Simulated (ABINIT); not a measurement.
# Completion of the band sum in GW: SnS2 (Berndtite-2T)

Aim: few bands, with and without a completion of the sum over empty states, for SnS2 (Berndtite-2T).

Program: ABINIT 10.8.3. Level of theory: PBEsol and many-body steps on it, plane waves. Results are calculated unless marked as measured.

The database entry behind the starting cell differs from later determinations by our own check (c about 0.5 % short), so it need not match the best structure at ambient conditions.

### 1. The starting structure

Symmetry: P-3m1, No. 164, trigonal system. Conventional cell: a = 3.639 Å, b = 3.639 Å, c = 5.868 Å, α = 90.00°, β = 90.00°, γ = 120.00°. Sn has 6 S at 2.56 Å nearest. Nearest to S lie 3 Sn at 2.56 Å. Farther neighbours and most contacts between anions are not listed.

The cell and positions come from the Crystallography Open Database and are kept as given unless a step says otherwise.

### 2. Empty states on the mesh, 3×3×2 mesh, 114 bands

This step: ABINIT 10.8.3; DFT, PBEsol, plane waves, norm-conserving pseudopotentials.

The sums over transitions need many empty states on a uniform mesh; this step solves for them.

run.abi reads:

```
acell 3*1.0 Angstrom
rprim 
  3.639000000016 -0.000000000004 0.000000000000
  -1.819500000005 3.151466444388 0.000000000000
  0.000000000000 0.000000000000 5.868000000000
ntypat 2
znucl 50 16
natom 3
typat 1 2 2
xred 
  0.000000000000 0.000000000000 0.000000000000
  0.333333333333 0.666666666667 0.250000000000
  0.666666666667 0.333333333333 0.750000000000
pp_dirpath "pseudos"
pseudos "Sn.upf, S.upf"
ecut 32
ngkpt 3 3 2
nshiftk 1
shiftk 0 0 0
kptopt 1
chksymbreak 0
irdden 1
istwfk *1
nband 114
prtvol 0
optdriver 6
gwr_task "HDIAGO"
paral_kgb 0
occopt 1
indata_prefix "in"
outdata_prefix "out"
tmpdata_prefix "tmp"
```

The run is started by

```sh
OMP_NUM_THREADS=1 mpirun -n 4 abinit run.abi > log
```

The log of the run:

```text
.Version 10.8.3 of ABINIT. v10.8.2 released Aug 2026.

 Symmetries : space group P-3 m 1 (#164); Bravais hP (primitive hexag.)
[... echo of the input left out ...]
== DATASET  1 ==================================================================
-   mpi_nproc: 4, omp_nthreads: 1 (-1 if OMP is not activated)

--- !DatasetInfo
iteration_state: {dtset: 1, }
dimensions: {natom: 3, nkpt: 6, mband: 114, nsppol: 1, nspinor: 1, nspden: 1, mpw: 3959, }
cutoff_energies: {ecut:  32.0, pawecutdg:  -1.0, }
[...]
Indirect band gap semiconductor
 Fundamental gap:     1.806 (eV)
   VBM:     3.750 (eV) at k: [ 0.0000E+00,  0.0000E+00,  0.0000E+00]
   CBM:     5.556 (eV) at k: [ 3.3333E-01,  0.0000E+00,  5.0000E-01]
 Direct gap:         1.845 (eV) at k: [ 0.0000E+00,  0.0000E+00,  0.0000E+00]

== END DATASET(S) ==============================================================
================================================================================

 -outvars: echo values of variables after computation  --------
           etotal      0.0000000000E+00
            nband         114
             nkpt           6
          spgroup         164
 [... the other variables as echoed above ...]

 Calculation completed.
```

Run time: 90 s. Hardware: 4 MPI ranks of Arm Neoverse V1, shared host; peak memory 3.5 GiB.

Numbers from this step:

| Item | Value |
| --- | --- |
| gap | 1.806 eV |
| k of the valence top | 0, 0, 0 |
| k of the conduction bottom | 0.3333, 0, 0.5 |
| least direct gap | 1.845 eV |
| k points computed | 6 |
| lowest point of the top converged band, above the valence top | 61.2473 eV |

On this mesh the gap is 1.806 eV.

The density comes from a self-consistent run that is not shown.

### 3. Screening, 3×3×2 mesh, 106 bands, screening to 152.4 eV

The RPA dielectric matrix is built and inverted for each q.

This step: RPA screening on PBEsol, plane waves, norm-conserving pseudopotentials.

Changes to run.abi since step 2:

```diff
@@ -21,10 +21,11 @@
 chksymbreak 0
-irdden 1
 istwfk *1
-nband 114
-prtvol 0
-optdriver 6
-gwr_task "HDIAGO"
-paral_kgb 0
 occopt 1
+irdwfk 1
+optdriver 3
+nband 106
+ecuteps 5.6
+inclvkb 2
+awtr 1
+symchi 1
 indata_prefix "in"
```

The log of the run:

```text
.Version 10.8.3 of ABINIT. v10.8.2 released Aug 2026.

 Symmetries : space group P-3 m 1 (#164); Bravais hP (primitive hexag.)
[... echo of the input left out ...]
== DATASET  1 ==================================================================
-   mpi_nproc: 4, omp_nthreads: 1 (-1 if OMP is not activated)

--- !DatasetInfo
iteration_state: {dtset: 1, }
dimensions: {natom: 3, nkpt: 6, mband: 106, nsppol: 1, nspinor: 1, nspden: 1, mpw: 3959, }
cutoff_energies: {ecut:  32.0, pawecutdg:  -1.0, }
electrons: {nelect:   2.60000000E+01, charge:   0.00000000E+00, occopt:   1.00000000E+00, tsmear:   1.00000000E-02, }

 SCREENING: Calculation of the susceptibility and dielectric matrices

 Based on a program developped by R.W. Godby, V. Olevano, G. Onida, and L. Reining.
 Incorporated in ABINIT by V. Olevano, G.-M. Rignanese, and M. Torrent.
.Using double precision arithmetic ; gwpc =  8

[... cell and pseudopotentials left out ...]
--------------------------------------------------------------------------------

 ==== K-mesh for the wavefunctions ====
 Number of points in the irreducible wedge :     6
[... list of points left out ...]
 Together with 12 symmetry operations and time-reversal symmetry
 yields    18 points in the full Brillouin Zone.

 ==== Q-mesh for the screening function ====
 Number of points in the irreducible wedge :     6
[... list of points left out ...]
 Together with 12 symmetry operations and time-reversal symmetry
 yields    18 points in the full Brillouin Zone.

 setmesh: FFT mesh size selected  =    24x   24x   40
          total number of points  =        23040

 vcoul_init : cutoff-mode = AUXILIARY_FUNCTION
 q-points for optical limit:   1
     1)      0.000010    0.000020    0.000030

- screening: taking advantage of time-reversal symmetry
- Maximum band index for partially occupied states nbvw = 13
- Remaining bands to be divided among processors   nbcw = 93
- Number of bands treated by each node ~23

 Number of electrons calculated from density =   26.0000; Expected =   26.0000
 average of density, n =  0.057252
 r_s =    1.6096
 omega_plasma =   23.0808 [eV]

 calculating chi0 at frequencies [eV] :
  1    0.000000E+00    0.000000E+00
  2    0.000000E+00    2.308084E+01

--------------------------------------------------------------------------------
  q-point number  1        q = ( 0.000000, 0.000000, 0.000000) [r.l.u.]
--------------------------------------------------------------------------------
[... chi0 elements left out ...]
 For q-point:  0.000010 0.000020 0.000030
  dielectric constant =  11.8257
  dielectric constant without local fields =  13.7176

  Average fulfillment of the sum rule on Im[epsilon] for q-point    1 :     74.89  [%]
[... wings left out ...]
  q-point number  2        q = ( 0.333333, 0.000000, 0.000000) [r.l.u.]
--------------------------------------------------------------------------------
[... chi0 elements left out ...]
  Average fulfillment of the sum rule on Im[epsilon] for q-point    2 :     82.37  [%]

 [... 4 further q-points ...]
```

The job ended after 16 s (4 MPI ranks; peak memory 0.67 GiB; 66 s of CPU time).

Numbers from this step:

- ε∞ with local fields, on this mesh, along the program's q direction: 11.83
- the same without local fields: 13.72
- plasma frequency: 23.08 eV
- plane waves in the screening matrix: 287

Local fields lower ε∞ by 14 %. On a Γ-centred mesh this coarse the value itself is usually too large, while a short band sum pulls it down.

### 4. 106 bands

The self-energy is evaluated for the states that the input lists, and the levels follow from it, in one-shot runs by the linearised quasiparticle equation.

This step: G0W0 on PBEsol, plane waves, norm-conserving pseudopotentials.

Changes to run.abi since step 3:

```diff
@@ -24,8 +24,17 @@
 irdwfk 1
-optdriver 3
+optdriver 4
 nband 106
+gwcalctyp 0
+ecutsigx 32
+symsigma 1
+nkptgw 2
+kptgw 
+  0.0000000000 0.0000000000 0.0000000000
+  0.3333333333 0.0000000000 0.5000000000
+bdgw 
+  11 15
+  12 15
 ecuteps 5.6
-inclvkb 2
-awtr 1
-symchi 1
+irdscr 1
+ppmodel 1
 indata_prefix "in"
```

The log of the run:

```text
.Version 10.8.3 of ABINIT. v10.8.2 released Aug 2026.

 Symmetries : space group P-3 m 1 (#164); Bravais hP (primitive hexag.)
[... echo of the input left out ...]
== DATASET  1 ==================================================================
-   mpi_nproc: 4, omp_nthreads: 1 (-1 if OMP is not activated)

--- !DatasetInfo
iteration_state: {dtset: 1, }
dimensions: {natom: 3, nkpt: 6, mband: 106, nsppol: 1, nspinor: 1, nspden: 1, mpw: 3959, }
cutoff_energies: {ecut:  32.0, pawecutdg:  -1.0, }
electrons: {nelect:   2.60000000E+01, charge:   0.00000000E+00, occopt:   1.00000000E+00, tsmear:   1.00000000E-02, }

 SIGMA: Calculation of the GW corrections

 Based on a program developped by R.W. Godby, V. Olevano, G. Onida, and L. Reining.
 Incorporated in ABINIT by V. Olevano, G.-M. Rignanese, and M. Torrent.
.Using double precision arithmetic ; gwpc =  8

[... cell and pseudopotentials left out ...]
--------------------------------------------------------------------------------

 ==== K-mesh for the wavefunctions ====
 Number of points in the irreducible wedge :     6
[... list of points left out ...]
 Together with 12 symmetry operations and time-reversal symmetry
 yields    18 points in the full Brillouin Zone.

 ==== Q-mesh for screening function ====
 Number of points in the irreducible wedge :     6
[... list of points left out ...]
 Together with 12 symmetry operations and time-reversal symmetry
 yields    18 points in the full Brillouin Zone.

 vcoul_init : cutoff-mode = AUXILIARY_FUNCTION
 q-points for optical limit:   1
     1)      0.000010    0.000020    0.000030
 setmesh: FFT mesh size selected  =    32x   32x   60
          total number of points  =        61440

 Number of electrons calculated from density =   26.0000; Expected =   26.0000
 average of density, n =  0.057252
 r_s =    1.6096
 omega_plasma =   23.0808 [eV]

 === KS Band Gaps ===
  >>>> For spin  1
   Minimum direct gap =   1.8449 [eV], located at k-point      :   0.0000  0.0000  0.0000
   Fundamental gap    =   1.8059 [eV], Top of valence bands at :   0.0000  0.0000  0.0000
                                       Bottom of conduction at :   0.3333  0.0000  0.5000
 SIGMA fundamental parameters:
 PLASMON POLE MODEL  1
 number of plane-waves for SigmaX                 3959
 number of plane-waves for SigmaC and W            287
 number of plane-waves for wavefunctions          3959
 number of bands                                   106
 number of independent spin polarizations            1
 number of spinorial components                      1
 number of k-points in IBZ                           6
 number of q-points in IBZ                           6
 number of symmetry operations                      12
 number of k-points in BZ                           18
 number of q-points in BZ                           18
 number of frequencies for dSigma/dE                 9
 frequency step for dSigma/dE [eV]                0.25
 number of omega for Sigma on real axis              0
 max omega for Sigma on real axis  [eV]           0.00
 zcut for avoiding poles [eV]                     0.10

 EPSILON^-1 parameters (SCR file):
 dimension of the eps^-1 matrix on file            287
 dimension of the eps^-1 matrix used               287
 number of plane-waves for wavefunctions          3959
 number of bands                                   106
 number of q-points in IBZ                           6
 number of frequencies                               2
 number of real frequencies                          1
 number of imag frequencies                          1

 matrix elements of self-energy operator (all in [eV])

 Perturbative Calculation

--- !SelfEnergy_ee
iteration_state: {dtset: 1, }
kpoint     : [   0.000,    0.000,    0.000, ]
spin       : 1
KS_gap     :    1.845
QP_gap     :    2.676
Delta_QP_KS:    0.832
data: !SigmaeeData |
     Band     E0 <VxcDFT>   SigX SigC(E0)      Z dSigC/dE  Sig(E)    E-E0       E
       11   3.353 -13.412 -15.950   2.205   0.767  -0.304 -13.667  -0.256   3.098
       12   3.353 -13.412 -15.950   2.205   0.767  -0.304 -13.667  -0.256   3.098
       13   3.750 -13.333 -16.054   2.149   0.768  -0.301 -13.773  -0.440   3.310
       14   5.595 -12.676  -8.621  -3.561   0.793  -0.261 -12.284   0.391   5.986
       15   7.258 -10.749  -6.339  -3.987   0.805  -0.242 -10.409   0.340   7.599

--- !SelfEnergy_ee
iteration_state: {dtset: 1, }
kpoint     : [   0.333,    0.000,    0.500, ]
spin       : 1
KS_gap     :    2.362
QP_gap     :    3.042
Delta_QP_KS:    0.680
data: !SigmaeeData |
     Band     E0 <VxcDFT>   SigX SigC(E0)      Z dSigC/dE  Sig(E)    E-E0       E
       12   2.644 -12.517 -15.358   2.333   0.768  -0.302 -12.907  -0.391   2.253
       13   3.193 -13.144 -15.758   2.214   0.768  -0.303 -13.450  -0.306   2.887
       14   5.556 -12.438  -8.710  -3.256   0.791  -0.264 -12.065   0.373   5.929
       15   8.597 -10.822  -6.237  -4.110   0.800  -0.251 -10.442   0.380   8.977

== END DATASET(S) ==============================================================
================================================================================

 -outvars: echo values of variables after computation  --------
           etotal      0.0000000000E+00
            nband         106
             nkpt           6
          spgroup         164
 [... the other variables as echoed above ...]

 Calculation completed.
```

Run time: 11 s. Hardware: 4 MPI ranks; peak memory 0.67 GiB; 45 s of CPU time.

This step gave:

- G0W0 gap on the points computed: 2.619 eV
- starting gap on the mesh: 1.806 eV
- k of the valence top: 0, 0, 0
- k of the conduction bottom: 0.3333, 0, 0.5
- Z at the valence top: 0.768
- Z at the conduction bottom: 0.791
- least direct G0W0 gap on the computed points: 2.676 eV

The gap on the mesh goes from 1.81 eV to 2.62 eV, a correction of +0.81 eV.

### 5. Screening, 3×3×2 mesh, 21 bands, screening to 152.4 eV

This step: RPA screening on PBEsol, plane waves, norm-conserving pseudopotentials.

Changes to run.abi since step 4:

```diff
@@ -24,17 +24,8 @@
 irdwfk 1
-optdriver 4
-nband 106
-gwcalctyp 0
-ecutsigx 32
-symsigma 1
-nkptgw 2
-kptgw 
-  0.0000000000 0.0000000000 0.0000000000
-  0.3333333333 0.0000000000 0.5000000000
-bdgw 
-  11 15
-  12 15
+optdriver 3
+nband 21
 ecuteps 5.6
-irdscr 1
-ppmodel 1
+inclvkb 2
+awtr 1
+symchi 1
 indata_prefix "in"
```

The log of the run:

```text
.Version 10.8.3 of ABINIT. v10.8.2 released Aug 2026.

 Symmetries : space group P-3 m 1 (#164); Bravais hP (primitive hexag.)
[... echo of the input left out ...]
== DATASET  1 ==================================================================
-   mpi_nproc: 4, omp_nthreads: 1 (-1 if OMP is not activated)

--- !DatasetInfo
iteration_state: {dtset: 1, }
dimensions: {natom: 3, nkpt: 6, mband: 21, nsppol: 1, nspinor: 1, nspden: 1, mpw: 3959, }
cutoff_energies: {ecut:  32.0, pawecutdg:  -1.0, }
electrons: {nelect:   2.60000000E+01, charge:   0.00000000E+00, occopt:   1.00000000E+00, tsmear:   1.00000000E-02, }

 SCREENING: Calculation of the susceptibility and dielectric matrices

 Based on a program developped by R.W. Godby, V. Olevano, G. Onida, and L. Reining.
 Incorporated in ABINIT by V. Olevano, G.-M. Rignanese, and M. Torrent.
.Using double precision arithmetic ; gwpc =  8

[... cell and pseudopotentials left out ...]
--------------------------------------------------------------------------------

 ==== K-mesh for the wavefunctions ====
 Number of points in the irreducible wedge :     6
[... list of points left out ...]
 Together with 12 symmetry operations and time-reversal symmetry
 yields    18 points in the full Brillouin Zone.

 ==== Q-mesh for the screening function ====
 Number of points in the irreducible wedge :     6
[... list of points left out ...]
 Together with 12 symmetry operations and time-reversal symmetry
 yields    18 points in the full Brillouin Zone.

 setmesh: FFT mesh size selected  =    24x   24x   40
          total number of points  =        23040

 vcoul_init : cutoff-mode = AUXILIARY_FUNCTION
 q-points for optical limit:   1
     1)      0.000010    0.000020    0.000030

- screening: taking advantage of time-reversal symmetry
- Maximum band index for partially occupied states nbvw = 13
- Remaining bands to be divided among processors   nbcw = 8
- Number of bands treated by each node ~2

 Number of electrons calculated from density =   26.0000; Expected =   26.0000
 average of density, n =  0.057252
 r_s =    1.6096
 omega_plasma =   23.0808 [eV]

 calculating chi0 at frequencies [eV] :
  1    0.000000E+00    0.000000E+00
  2    0.000000E+00    2.308084E+01

--------------------------------------------------------------------------------
  q-point number  1        q = ( 0.000000, 0.000000, 0.000000) [r.l.u.]
--------------------------------------------------------------------------------
[... chi0 elements left out ...]
 For q-point:  0.000010 0.000020 0.000030
  dielectric constant =  11.4932
  dielectric constant without local fields =  13.4752

  Average fulfillment of the sum rule on Im[epsilon] for q-point    1 :     17.90  [%]
[... wings left out ...]
  q-point number  2        q = ( 0.333333, 0.000000, 0.000000) [r.l.u.]
--------------------------------------------------------------------------------
[... chi0 elements left out ...]
  Average fulfillment of the sum rule on Im[epsilon] for q-point    2 :     28.28  [%]

 [... 4 further q-points ...]
```

Wall time 3.8 s (4 MPI ranks); peak memory 0.46 GiB.

This step gave:

```yaml
eps_infinity_with_local_fields_on_this_mesh_along_the_program_s_q_direction: 11.49
the_same_without_local_fields: 13.48
plasma_frequency: 23.08 eV
plane_waves_in_the_screening_matrix: 287
```

(Continued in part 2 of 2.)

[Paths, hosts, dates, memory and timing lines, banners, echoed tables and standing remarks are left out of the program output.]

[Logs are printed without paths, hosts, clocks, repeated set-up lines and the standing remarks that a program may print on its own settings, such as how far it seeks lower states.]

[Runs of the session that timed out or met a known fault of the program may be left out.]

[Hosts, paths, dates, database ids (printed as entryN), source tags and the programs' standing remarks are cut or masked in the printed files.]

[G0W0 gaps are taken among the corrected bands and points alone; a level outside them can change the order at an edge.]

[Where the unnamed code stands beside ABINIT at settings called matched, ABINIT's density can come from a denser mesh and the files from another edition; pairs whose starting gaps differed by over 0.03 eV were left out, so agreement reads better than it is.]
